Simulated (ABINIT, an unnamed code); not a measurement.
# CaC2 (C2/c): G0W0 with ABINIT, start to end

Aim: the G0W0 gap of CaC2 (C2/c) on PBEsol, step by step.

Main program and level: ABINIT 10.8.3; PBEsol and many-body steps on it, plane waves.

## Step 1: Set-up

It takes space group C2/c (No. 15, monoclinic). The conventional cell has a = 6.596 Å, b = 4.163 Å, c = 7.384 Å, α = 90.00°, β = 107.32°, γ = 90.00°. Nearest to Ca lie 8 C at 2.57 to 2.80 Å. Nearest to C lie 1 C at 1.25 Å and 4 Ca at 2.57 to 2.80 Å. Farther neighbours are not listed.

The cell and positions are those that the Materials Project relaxed with its own functionals (PBE, PBE+U or r2SCAN), kept fixed.

## Step 2: Ground state

This step: ABINIT 10.8.3; DFT, PBEsol, plane waves, norm-conserving pseudopotentials.

The ground-state density comes first.

run.abi

```
acell 3*1.0 Angstrom
rprim 
  3.297827767800 -2.081286146600 0.000000000000
  3.297827767800 2.081286146600 0.000000000000
  -2.197991370000 0.000000000000 7.049379776000
ntypat 2
znucl 20 6
natom 6
typat 1 1 2 2 2 2
xred 
  0.174515950000 0.825484050000 0.750000000000
  0.825484050000 0.174515950000 0.250000000000
  0.420705100000 0.139672800000 0.560116910000
  0.860327200000 0.579294900000 0.939883090000
  0.139672800000 0.420705100000 0.060116910000
  0.579294900000 0.860327200000 0.439883090000
pp_dirpath "pseudos"
pseudos "Ca.upf, C.upf"
ecut 37
ngkpt 6 6 4
nshiftk 1
shiftk 0 0 0
kptopt 1
chksymbreak 0
nband 25
occopt 1
tolvrs 1e-10
nstep 60
prtwf 0
optforces 0
optstress 0
indata_prefix "in"
outdata_prefix "out"
tmpdata_prefix "tmp"
```

Launch:

```console
$ OMP_NUM_THREADS=1 mpirun -n 8 abinit run.abi > log
```

Numbers of over 12 decimals in the logs are rounded to 6 here.

The log of the run:

```text
.Version 10.8.3 of ABINIT. v10.8.2 released Aug 2026.

 Symmetries : space group C2/c (# 15); Bravais mC (1-face-center monocl.)
================================================================================
 Values of the parameters that define the memory need of the present run
     intxc =       0    ionmov =       0      iscf =       7    lmnmax =       6
     lnmax =       6     mgfft =      80  mpssoang =       3    mqgrid =    3648
     natom =       6  nloc_mem =       1    nspden =       1   nspinor =       1
    nsppol =       1      nsym =       4    n1xccc =    2501    ntypat =       2
    occopt =       1   xclevel =       2
-    mband =          25        mffmem =           1         mkmem =           6
       mpw =        7049          nfft =      162000          nkpt =          47
================================================================================
  Rough estimation (10% accuracy) of disk space for files :
================================================================================

--------------------------------------------------------------------------------
------------- Echo of variables that govern the present computation ------------
--------------------------------------------------------------------------------
 -outvars: echo values of preprocessed input variables --------
            acell      1.8897261259E+00  1.8897261259E+00  1.8897261259E+00 Bohr

      chksymbreak           0
             ecut      3.70000000E+01 Hartree
-          fftalg         312

              ixc     -116133
              kpt      0.00000000E+00  0.00000000E+00  0.00000000E+00
                       1.66666667E-01  0.00000000E+00  0.00000000E+00
                       3.33333333E-01  0.00000000E+00  0.00000000E+00
                       5.00000000E-01  0.00000000E+00  0.00000000E+00
                       1.66666667E-01  1.66666667E-01  0.00000000E+00
                       3.33333333E-01  1.66666667E-01  0.00000000E+00
                       5.00000000E-01  1.66666667E-01  0.00000000E+00
                      -3.33333333E-01  1.66666667E-01  0.00000000E+00
                      -1.66666667E-01  1.66666667E-01  0.00000000E+00
   [... 36 further rows ...]
                      -3.33333333E-01  3.33333333E-01  5.00000000E-01
                       5.00000000E-01  5.00000000E-01  5.00000000E-01
         kptrlatt        6    0    0      0    6    0      0    0    4
          kptrlen      4.42158408E+01
P           mkmem           6
            natom           6
            nband          25
            ngfft          45      45      80
             nkpt          47
            nstep          60
             nsym           4
           ntypat           2
              occ      2.000000  2.000000  2.000000  2.000000  2.000000  2.000000
                       2.000000  2.000000  2.000000  2.000000  2.000000  2.000000
                       2.000000  2.000000  2.000000  2.000000  2.000000  2.000000
                       0.000000  0.000000  0.000000  0.000000  0.000000  0.000000
                       0.000000
        optforces           0
        optstress           0
            prtwf           0
            rprim      3.2978277678E+00 -2.0812861466E+00  0.0000000000E+00
[...]
spgroup          15

           tolvrs      1.00000000E-10

             xred      1.7451595000E-01  8.2548405000E-01  7.5000000000E-01
[...]
znucl       20.00000    6.00000

================================================================================

 chkinp: Checking input parameters for consistency.

================================================================================
== DATASET  1 ==================================================================
-   mpi_nproc: 8, omp_nthreads: 1 (-1 if OMP is not activated)

--- !DatasetInfo
iteration_state: {dtset: 1, }
dimensions: {natom: 6, nkpt: 47, mband: 25, nsppol: 1, nspinor: 1, nspden: 1, mpw: 7049, }
cutoff_energies: {ecut:  37.0, pawecutdg:  -1.0, }
electrons: {nelect:   3.60000000E+01, charge:   0.00000000E+00, occopt:   1.00000000E+00, tsmear:   1.00000000E-02, }

 Real(R)+Recip(G) space primitive vectors, cartesian coordinates (Bohr,Bohr^-1):
 R(1)=  6.2319913 -3.9330608  0.0000000  G(1)=  0.0802312 -0.1271275  0.0250160
 R(2)=  6.2319913  3.9330608  0.0000000  G(2)=  0.0802312  0.1271275  0.0250160
 R(3)= -4.1536017  0.0000000 13.3213971  G(3)=  0.0000000  0.0000000  0.0750672
 Unit cell volume ucvol=  6.5303622E+02 bohr^3
 Angles (23,13,12)=  1.04579692E+02  1.04579692E+02  6.45127187E+01 degrees

 getcut: wavevector=  0.0000  0.0000  0.0000  ngfft=  45  45  80
         ecut(hartree)=     37.000   => boxcut(ratio)=   2.09413

--- Pseudopotential description ------------------------------------------------
- Ca Generated using ONCVPSP code by D. R. Hamann
- 20.00000  10.00000  180301                  znucl, zion, pspdat
12 -116133 2 -1 1746                          pspcod,pspxc,lmax,lloc,mmax
     nproj     2     2     2
  pspatm : epsatm=   12.46101000
         --- l  ekb(1:nproj) -->
[...]
pspatm: atomic psp has been read  and splines computed

- C Generated using ONCVPSP code by D. R. Hamann
-  6.00000   4.00000  180301                  znucl, zion, pspdat
12 -116133 1 -1 1248                          pspcod,pspxc,lmax,lloc,mmax
     nproj     2     2     0
  pspatm : epsatm=    4.34909242
         --- l  ekb(1:nproj) -->
[...]
pspatm: atomic psp has been read  and splines computed

   1.52346203E+03                                ecore*ucvol(ha*bohr**3)
--------------------------------------------------------------------------------

_setup2: Arith. and geom. avg. npw (full set) are    7020.063    7020.052

================================================================================

--- !BeginCycle
iteration_state: {dtset: 1, }
solver: {iscf: 7, nstep: 60, nline: 4, wfoptalg: 0, }
tolerances: {tolvrs: 1.00E-10, }

     iter   Etot(hartree)      deltaE(h)  residm     vres2
 ETOT  1  -101.00680146702    -1.010E+02 7.597E-02 1.591E+03
 ETOT  2  -101.24155588640    -2.348E-01 2.795E-02 3.253E+02
 ETOT  3  -101.28865105725    -4.710E-02 4.776E-03 1.647E+00
 ETOT  4  -101.28906369299    -4.126E-04 4.749E-03 3.842E-02
 ETOT  5  -101.28907071687    -7.024E-06 2.196E-03 1.268E-02
 ETOT  6  -101.28907251507    -1.798E-06 1.608E-03 7.499E-04
 ETOT  7  -101.28907261511    -1.000E-07 9.110E-04 3.461E-05
 ETOT  8  -101.28907261947    -4.365E-09 1.132E-03 2.162E-06
 ETOT  9  -101.28907261984    -3.617E-10 6.361E-04 1.188E-07
 ETOT 10  -101.28907261985    -1.644E-11 7.958E-04 6.654E-09
 ETOT 11  -101.28907261985    -1.847E-13 4.241E-04 1.870E-10
 ETOT 12  -101.28907261985     2.018E-12 5.017E-04 9.810E-12

 At SCF step   12       vres2   =  9.81E-12 < tolvrs=  1.00E-10 =>converged.

--- !ResultsGS
iteration_state: {dtset: 1, }
comment   : Summary of ground state results
lattice_vectors:
- [  6.2319913,  -3.9330608,   0.0000000, ]
- [  6.2319913,   3.9330608,   0.0000000, ]
- [ -4.1536017,   0.0000000,  13.3213971, ]
lattice_lengths: [   7.36931,    7.36931,   13.95393, ]
lattice_angles: [104.580, 104.580,  64.513, ] # degrees, (23, 13, 12)
lattice_volume:   6.5303622E+02
convergence: {deltae:  2.018E-12, res2:  9.810E-12, residm:  5.017E-04, diffor:  0.000E+00, }
etotal    :  -1.01289073E+02
entropy   :   0.00000000E+00
fermie    :   9.45945647E-02
cartesian_stress_tensor: null
pressure_GPa: null
xred      :
- [  1.7452E-01,   8.2548E-01,   7.5000E-01, Ca]
- [  8.2548E-01,   1.7452E-01,   2.5000E-01, Ca]
- [  4.2071E-01,   1.3967E-01,   5.6012E-01,  C]
- [  8.6033E-01,   5.7929E-01,   9.3988E-01,  C]
- [  1.3967E-01,   4.2071E-01,   6.0117E-02,  C]
- [  5.7929E-01,   8.6033E-01,   4.3988E-01,  C]
cartesian_forces: null
force_length_stats: {min: null, max: null, mean: null, }

 Integrated electronic density in atomic spheres:
 ------------------------------------------------
 Atom  Sphere_radius  Integrated_density
[...]
================================================================================

 ----iterations are completed or convergence reached----

 Mean square residual over all n,k,spin=   70.013E-07; max=  50.172E-05
 reduced coordinates (array xred) for    6 atoms
[...]
0.825484050000      0.174515950000      0.250000000000
       0.420705100000      0.139672800000      0.560116910000
       0.860327200000      0.579294900000      0.939883090000
       0.139672800000      0.420705100000      0.060116910000
       0.579294900000      0.860327200000      0.439883090000
 rms dE/dt=  0.0000E+00; max dE/dt=  0.0000E+00; dE/dt below (all hartree)
    1       0.000000000000      0.000000000000      0.000000000000
    2       0.000000000000      0.000000000000      0.000000000000
    3       0.000000000000      0.000000000000      0.000000000000
    4       0.000000000000      0.000000000000      0.000000000000
    5       0.000000000000      0.000000000000      0.000000000000
    6       0.000000000000      0.000000000000      0.000000000000

 cartesian coordinates (angstrom) at end:
    1      1.649334     1.354851     5.287035
    2      2.748330    -1.354851     1.762345
    3      0.616898    -0.584909     3.948477
    4      2.681771    -0.584909     6.625593
    5      1.715893     0.584909     0.423787
    6      3.780767     0.584909     3.100903
 length scales=  1.889726125908  1.889726125908  1.889726125908 bohr
              =  1.000000000000  1.000000000000  1.000000000000 angstroms
 prteigrs : about to open file out_EIG
 Fermi (or HOMO) energy (hartree) =   0.09459   Average Vxc (hartree)=  -0.35387
 Eigenvalues (hartree) for nkpt=  47  k points:
 kpt#   1, nband= 25, wtk=  0.00694, kpt=  0.0000  0.0000  0.0000 (reduced coord)
  -1.31309   -1.31281   -0.62332   -0.61839   -0.61628   -0.61619   -0.61600   -0.61581
  -0.35837   -0.34432   -0.05559    0.01094    0.02115    0.05235    0.06207    0.06357
   0.07548    0.08064    0.20944    0.24080    0.25609    0.27669    0.30521    0.32528
   0.33702
 prteigrs : prtvol=0 or 1, do not print more k-points.

--- !EnergyTerms
iteration_state     : {dtset: 1, }
comment             : Components of total free energy in Hartree
kinetic             :  4.23374255099568E+01
hartree             :  2.12224159688219E+01
xc                  : -2.28340143886290E+01
Ewald energy        : -6.89393930918837E+01
psp_core            :  2.33289055112490E+00
local_psp           : -8.10557800428862E+01
non_local_psp       :  5.64738287364428E+00
total_energy        : -1.01289072619851E+02
total_energy_eV     : -2.75621607755598E+03
band_energy         : -1.35606392416158E+01

== END DATASET(S) ==============================================================
================================================================================

 -outvars: echo values of variables after computation  --------
           etotal     -1.0128907262E+02
            nband          25
             nkpt          47
          spgroup          15
 [... the other variables as echoed above ...]

 Calculation completed.
```

Wall time 34 s (8 MPI ranks of Intel Xeon 6975P-C (Granite Rapids), shared host); peak memory 0.95 GiB; 4.5 min of CPU time.

Numbers from this step:

```
total energy               : -2756.2161 eV
gap                        : 1.916 eV
k of the valence top       : -0.3333, 0.1667, 0
k of the conduction bottom : 0.5, 0.5, 0
least direct gap           : 2.592 eV
```

The gap is indirect, with the least direct gap 0.68 eV higher.

## Step 3: Empty states on the mesh, 4×4×2 mesh, 336 bands

The sums over transitions need many empty states on a uniform mesh; this step solves for them.

Changes to run.abi since step 2:

```diff
@@ -19,3 +19,3 @@
 ecut 37
-ngkpt 6 6 4
+ngkpt 4 4 2
 nshiftk 1
@@ -24,9 +24,10 @@
 chksymbreak 0
-nband 25
-occopt 1
-tolvrs 1e-10
+iscf -2
+irdden 1
+istwfk *1
+nband 336
+nbdbuf 30
+tolwfr 1e-09
 nstep 60
-prtwf 0
-optforces 0
-optstress 0
+prtvol 0
 indata_prefix "in"
```

The log of the run:

```text
.Version 10.8.3 of ABINIT. v10.8.2 released Aug 2026.

 Symmetries : space group C2/c (# 15); Bravais mC (1-face-center monocl.)
[... echo of the input left out ...]
== DATASET  1 ==================================================================
-   mpi_nproc: 8, omp_nthreads: 1 (-1 if OMP is not activated)

--- !DatasetInfo
iteration_state: {dtset: 1, }
dimensions: {natom: 6, nkpt: 14, mband: 336, nsppol: 1, nspinor: 1, nspden: 1, mpw: 7050, }
cutoff_energies: {ecut:  37.0, pawecutdg:  -1.0, }
electrons: {nelect:   3.60000000E+01, charge:   0.00000000E+00, occopt:   1.00000000E+00, tsmear:   1.00000000E-02, }

 Real(R)+Recip(G) space primitive vectors, cartesian coordinates (Bohr,Bohr^-1):
 R(1)=  6.2319913 -3.9330608  0.0000000  G(1)=  0.0802312 -0.1271275  0.0250160
 R(2)=  6.2319913  3.9330608  0.0000000  G(2)=  0.0802312  0.1271275  0.0250160
 R(3)= -4.1536017  0.0000000 13.3213971  G(3)=  0.0000000  0.0000000  0.0750672
 Unit cell volume ucvol=  6.5303622E+02 bohr^3
 Angles (23,13,12)=  1.04579692E+02  1.04579692E+02  6.45127187E+01 degrees

 getcut: wavevector=  0.0000  0.0000  0.0000  ngfft=  45  45  80
         ecut(hartree)=     37.000   => boxcut(ratio)=   2.09413

--- Pseudopotential description ------------------------------------------------
- Ca Generated using ONCVPSP code by D. R. Hamann
- 20.00000  10.00000  180301                  znucl, zion, pspdat
12 -116133 2 -1 1746                          pspcod,pspxc,lmax,lloc,mmax
     nproj     2     2     2
  pspatm : epsatm=   12.46101000
         --- l  ekb(1:nproj) -->
             0   10.054847    0.973777
             1    2.998958    0.458102
             2   -3.447298   -1.091650
 pspatm: atomic psp has been read  and splines computed

- C Generated using ONCVPSP code by D. R. Hamann
-  6.00000   4.00000  180301                  znucl, zion, pspdat
12 -116133 1 -1 1248                          pspcod,pspxc,lmax,lloc,mmax
     nproj     2     2     0
  pspatm : epsatm=    4.34909242
         --- l  ekb(1:nproj) -->
[...]
pspatm: atomic psp has been read  and splines computed

--------------------------------------------------------------------------------

================================================================================
 prteigrs : about to open file out_EIG
 Non-SCF case, kpt    1 (  0.00000  0.00000  0.00000), residuals and eigenvalues=
  1.14E-10  1.13E-10  3.30E-10  2.07E-10  3.64E-10  2.38E-10  3.25E-10  2.64E-10
  9.03E-11  8.02E-11  6.97E-11  1.01E-10  1.47E-10  9.73E-11  9.68E-11  1.21E-10
  1.57E-10  1.02E-10  8.60E-11  1.36E-10  1.55E-10  1.35E-10  1.28E-10  2.14E-10
[...]
-1.3131E+00 -1.3128E+00 -6.2332E-01 -6.1839E-01 -6.1628E-01 -6.1619E-01
 -6.1600E-01 -6.1581E-01 -3.5837E-01 -3.4432E-01 -5.5586E-02  1.0937E-02
  2.1153E-02  5.2352E-02  6.2072E-02  6.3565E-02  7.5481E-02  8.0639E-02
[...]
4.3366E+00  4.3383E+00  4.3530E+00  4.3591E+00  4.3748E+00  4.3944E+00
  4.3965E+00  4.4054E+00  4.4287E+00  4.4479E+00  4.4646E+00  4.4756E+00
 prteigrs : prtvol=0 or 1, do not print more k-points.

--- !ResultsGS
iteration_state: {dtset: 1, }
comment   : Summary of ground state results
lattice_vectors:
- [  6.2319913,  -3.9330608,   0.0000000, ]
- [  6.2319913,   3.9330608,   0.0000000, ]
- [ -4.1536017,   0.0000000,  13.3213971, ]
lattice_lengths: [   7.36931,    7.36931,   13.95393, ]
lattice_angles: [104.580, 104.580,  64.513, ] # degrees, (23, 13, 12)
lattice_volume:   6.5303622E+02
convergence: {deltae:  0.000E+00, res2:  0.000E+00, residm:  9.993E-10, diffor:  0.000E+00, }
etotal    :  -1.01289073E+02
entropy   :   0.00000000E+00
fermie    :   9.45945647E-02
cartesian_stress_tensor: null
pressure_GPa: null
xred      :
- [  1.7452E-01,   8.2548E-01,   7.5000E-01, Ca]
- [  8.2548E-01,   1.7452E-01,   2.5000E-01, Ca]
- [  4.2071E-01,   1.3967E-01,   5.6012E-01,  C]
- [  8.6033E-01,   5.7929E-01,   9.3988E-01,  C]
- [  1.3967E-01,   4.2071E-01,   6.0117E-02,  C]
- [  5.7929E-01,   8.6033E-01,   4.3988E-01,  C]
cartesian_forces: null
force_length_stats: {min: null, max: null, mean: null, }

 Integrated electronic density in atomic spheres:
 ------------------------------------------------
 Atom  Sphere_radius  Integrated_density
[...]
================================================================================

 ----iterations are completed or convergence reached----

 Mean square residual over all n,k,spin=   33.425E-11; max=  99.928E-11
 reduced coordinates (array xred) for    6 atoms
[...]
0.139672800000      0.420705100000      0.060116910000
       0.579294900000      0.860327200000      0.439883090000

 cartesian coordinates (angstrom) at end:
    1      1.649334     1.354851     5.287035
    2      2.748330    -1.354851     1.762345
    3      0.616898    -0.584909     3.948477
    4      2.681771    -0.584909     6.625593
    5      1.715893     0.584909     0.423787
    6      3.780767     0.584909     3.100903
 length scales=  1.889726125908  1.889726125908  1.889726125908 bohr
              =  1.000000000000  1.000000000000  1.000000000000 angstroms
 prteigrs : about to open file out_EIG
 Eigenvalues (hartree) for nkpt=  14  k points:
 kpt#   1, nband=336, wtk=  0.03125, kpt=  0.0000  0.0000  0.0000 (reduced coord)
[...]
4.28083    4.28469    4.29369    4.29965    4.33664    4.33834    4.35297    4.35911
   4.37477    4.39440    4.39649    4.40541    4.42869    4.44793    4.46456    4.47558
 prteigrs : prtvol=0 or 1, do not print more k-points.

== END DATASET(S) ==============================================================
================================================================================

 -outvars: echo values of variables after computation  --------
            nband         336
             nkpt          14
          spgroup          15
 [... the other variables as echoed above ...]

 Calculation completed.
```

The job ended after 3.6 min (8 MPI ranks; peak memory 1.2 GiB).

Numbers from this step:

```yaml
gap: 1.892 eV
k_of_the_valence_top: -0.25, 0.25, 0
k_of_the_conduction_bottom: 0.5, 0.5, 0
least_direct_gap: 2.592 eV
k_points_computed: 14
lowest_point_of_the_top_converged_band_above_the_valence_top: 108.7008 eV
```

On this mesh the gap is 1.892 eV.

[end of part 1 of 2]

[Paths, hosts, dates, memory and timing lines, banners, echoed tables and standing remarks are left out of the program output.]

[Logs are printed without paths, hosts, clocks, repeated set-up lines and the standing remarks that a program may print on its own settings, such as how far it seeks lower states.]

[Runs of the session that timed out or met a known fault of the program may be left out.]

[Hosts, paths, dates, database ids (printed as entryN), source tags and the programs' standing remarks are cut or masked in the printed files.]

[G0W0 gaps are taken among the corrected bands and points alone; a level outside them can change the order at an edge.]

[Where the unnamed code stands beside ABINIT at settings called matched, ABINIT's density can come from a denser mesh and the files from another edition; pairs whose starting gaps differed by over 0.03 eV were left out, so agreement reads better than it is.]
